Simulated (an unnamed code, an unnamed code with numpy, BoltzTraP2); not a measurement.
# Strain and the band edges of CdBr2, part 2 of 2

Aim: how do the band edges of CdBr2 move and split under small strains? The cell was relaxed beforehand at this level; its volume lies 3.6 % under that of the starting entry.

unnamed code; DFT LDA, scalar-relativistic, plane waves, PAW.

So far. Step 5 (Strained cell: uniform, -0.5 %): The pressure is 0.40 GPa.

The database entry behind the starting cell has ideal inner coordinates that were not refined, so it need not match the best structure at ambient conditions.

### Step 8. Strained cell: along z, +0.5 % (continued)

From the run's Fermi level; bands 1 to 17 are filled. Levels at the listed points:

```
      k1        k2        k3  band 15 (eV)  band 16 (eV)  band 17 (eV)  band 18 (eV)  band 19 (eV)  band 20 (eV)
       0         0         0        -1.557        -1.514        -1.514          1.31         3.697         6.497
       0       0.5       0.5         -2.78        -1.424        -1.348         1.876          4.03         6.083
     0.5         0       0.5         -2.78        -1.424        -1.348         1.876          4.03         6.083
     0.5       0.5         0         -2.78        -1.424        -1.348         1.876          4.03         6.083
-2.00e-4   -0.1752     0.175        -2.478        -2.247        -1.309         3.127         5.164         5.955
-2.00e-4     0.175   -0.1752        -2.478        -2.247        -1.309         3.127         5.164         5.955
 -0.1752  -2.00e-4     0.175        -2.478        -2.247        -1.309         3.127         5.164         5.955
   0.175  -2.00e-4   -0.1752        -2.478        -2.247        -1.309         3.127         5.164         5.955
 -0.1752     0.175  -2.00e-4        -2.478        -2.247        -1.309         3.127         5.164         5.955
   0.175   -0.1752  -2.00e-4        -2.478        -2.247        -1.309         3.127         5.164         5.955
```

### Step 9. Strained cell: along z, -0.5 %

The cell differs from the one that the last finished run ended in (a 6.548 → 6.491 Å, b 6.548 → 6.491 Å, c 6.548 → 6.491 Å, α 34.8 → 35.1°, β 34.8 → 35.1°, γ 34.8 → 35.1°).

Contents of input.yaml:

```yaml
crystal:
  lattice:
    - [1.9563124622, 1.1294775267, 6.0850413879]
    - [-1.9563124622, 1.1294775267, 6.0850413879]
    - [0.0, -2.2589550534, 6.0850413879]
  atoms:
    - { symbol: Cd, position: [1.0, 0.0, 0.0] }
    - { symbol: Br, position: [0.2492492204, 0.2492492204, 0.2492492204] }
    - { symbol: Br, position: [0.7507507796, 0.7507507796, 0.7507507796] }
kpoints:
  mp_grid: { grid: [6, 6, 6] }
hamiltonian:
  xc: lda
scf:
  occupations: { method: gaussian, width: 0.01 }
  n_extra_bands: 6
output:
  forces: true
  stress: true
  eigenvalues: true
  eigenstates:
    kpoints:
      - [0.0, 0.0, 0.0]
      - [7.99e-07, 0.5, 0.5]
      - [0.5, 7.99e-07, 0.5]
      - [0.5, 0.5, 7.99e-07]
      - [-0.0001698, -0.175188453, 0.175013849]
      - [-0.0001698, 0.175013849, -0.175188453]
      - [-0.175188453, -0.0001698, 0.175013849]
      - [0.175013849, -0.0001698, -0.175188453]
      - [-0.175188453, 0.175013849, -0.0001698]
      - [0.175013849, -0.175188453, -0.0001698]
  write_potential: true
  volumetric_format: npy
relax:
  adjacent_minimum: "off"
  f_tol: 0.002
  max_steps: 30
```

On the command line:

```bash
dft run input.yaml --threads 2 --pin off --max-ram 5120MiB --backend cpu --events-out ev --progress --plain --runs-dir out
```

Run time: 5 s. Hardware: 2 threads of Intel Xeon Platinum 8488C (Sapphire Rapids), shared host; peak memory 0.42 GiB.

From the run's Fermi level; bands 1 to 17 are filled. Levels at the listed points:

```
      k1        k2        k3  band 15 (eV)  band 16 (eV)  band 17 (eV)  band 18 (eV)  band 19 (eV)  band 20 (eV)
       0         0         0        -1.543        -1.543         -1.53         1.295         3.669         6.461
       0       0.5       0.5        -2.771        -1.424        -1.334         1.847         4.013         6.062
     0.5         0       0.5        -2.771        -1.424        -1.334         1.847         4.013         6.062
     0.5       0.5         0        -2.771        -1.424        -1.334         1.847         4.013         6.062
-2.00e-4   -0.1752     0.175        -2.499        -2.284        -1.294         3.124         5.162         5.925
-2.00e-4     0.175   -0.1752        -2.499        -2.284        -1.294         3.124         5.162         5.925
 -0.1752  -2.00e-4     0.175        -2.499        -2.284        -1.294         3.124         5.162         5.925
   0.175  -2.00e-4   -0.1752        -2.499        -2.284        -1.294         3.124         5.162         5.925
 -0.1752     0.175  -2.00e-4        -2.499        -2.284        -1.294         3.124         5.162         5.925
   0.175   -0.1752  -2.00e-4        -2.499        -2.284        -1.294         3.124         5.162         5.925
```

### Step 10. Deformation potentials

Levels of different cells share no zero. Differences between bands need none; single edges are taken against a deep semicore band.

This step: DFT LDA, scalar-relativistic, plane waves, PAW (unnamed code with numpy post-processing).

This step gave:

- conduction volume potential: -1.973 eV, from the deepest semicore band
- valence volume potential: -1.581 eV, from the deepest semicore band
- longitudinal constants: 55.7, 55.7, 24.7 GPa, along x, y and z of the run's Cartesian frame, ions relaxed
- modulus for uniform scaling (Voigt): 24.9 GPa
- bulk modulus: 20.4 GPa
- volume deformation potential of the gap: -0.392 eV, dE_gap/dlnV
- pressure coefficient of the gap: -64.9 meV/GPa

Central differences at +-0.005; hydro per unit volume strain; mean over a degenerate set; potential at the nuclei: smooth potential under a Gaussian of 0.2 Å, mean over atoms; neither reference gives absolute potentials. Deformation, by row:

```csv
strain,band,point,kx (Å⁻¹),ky (Å⁻¹),kz (Å⁻¹),"dE/d(strain), from the electrostatic potential at the nuclei (eV)",the same from the deepest semicore band (eV),lowest branch less the mean (eV),highest branch less the mean (eV)
hydro,conduction,Γ,0,0,0,-,-1.973,-,-
hydro,conduction,F,-0.803,-0.464,0.342,-,0.926,-,-
hydro,valence,Γ-S_0 0.51,0.281,-0.487,0,-,-1.581,-,-
xx,conduction,Γ,0,0,0,-,-2.992,-,-
xx,conduction,F,-0.803,-0.464,0.342,-,1.677,-,-
xx,conduction,F,0,0.927,0.342,-,-1.233,-,-
xx,valence,Γ-S_0 0.51,0.281,-0.487,0,-,-1.193,-,-
xx,valence,Γ-S_0 0.51,-0.281,0.487,0,-,-1.192,-,-
xx,valence,Γ-S_0 0.51,-0.562,0,0,-,-0.348,-,-
zz,conduction,Γ,0,0,0,-,0.063,-,-
zz,conduction,F,-0.803,-0.464,0.342,-,1.359,-,-
zz,valence,Γ-S_0 0.51,0.281,-0.487,0,-,-2.938,-,-
```

One per cent more volume, by uniform scaling, moves the gap of 2.60 eV by -4 meV.

### Step 11. Summary of results

```json
{
 "conduction volume potential": "-1.973 eV, from the deepest semicore band",
 "valence volume potential": "-1.581 eV, from the deepest semicore band",
 "longitudinal constants": "55.7, 55.7, 24.7 GPa, along x, y and z of the run's Cartesian frame, ions relaxed",
 "modulus for uniform scaling (Voigt)": "24.9 GPa",
 "bulk modulus": "20.4 GPa",
 "volume deformation potential of the gap": "-0.392 eV, dE_gap/dlnV",
 "pressure coefficient of the gap": "-64.9 meV/GPa"
}
```

**Reading.** The gap changes by -0.39 eV per unit of uniform volume strain, and by -65 meV per GPa of hydrostatic pressure. Uniform shrinking of the cell opens the gap. Pressure strains the axes unevenly, the soft one most, so the pressure coefficient follows from the strain along each axis and is not the volume potential over the bulk modulus. Differences between bands need no reference. Shifts of a single edge depend on the reference, and the one used here is not absolute. Spin–orbit coupling is left out, which can shift and split bands of the heavier elements. If the crystal is layered, the relaxed spacing and all that follows from it lack the dispersion forces that bind the layers. Below cubic symmetry pressure strains the axes unequally, so the pressure coefficient is built from the potentials along the axes and differs from −a/B.

[Launcher and loader lines and one remark on files are left out of these logs.]

[Logs are printed without paths, hosts, clocks, repeated set-up lines and the standing remarks that a program may print on its own settings, such as how far it seeks lower states.]

[Hosts, paths, dates, database ids (printed as entryN), source tags and the programs' standing remarks are cut or masked in the printed files.]
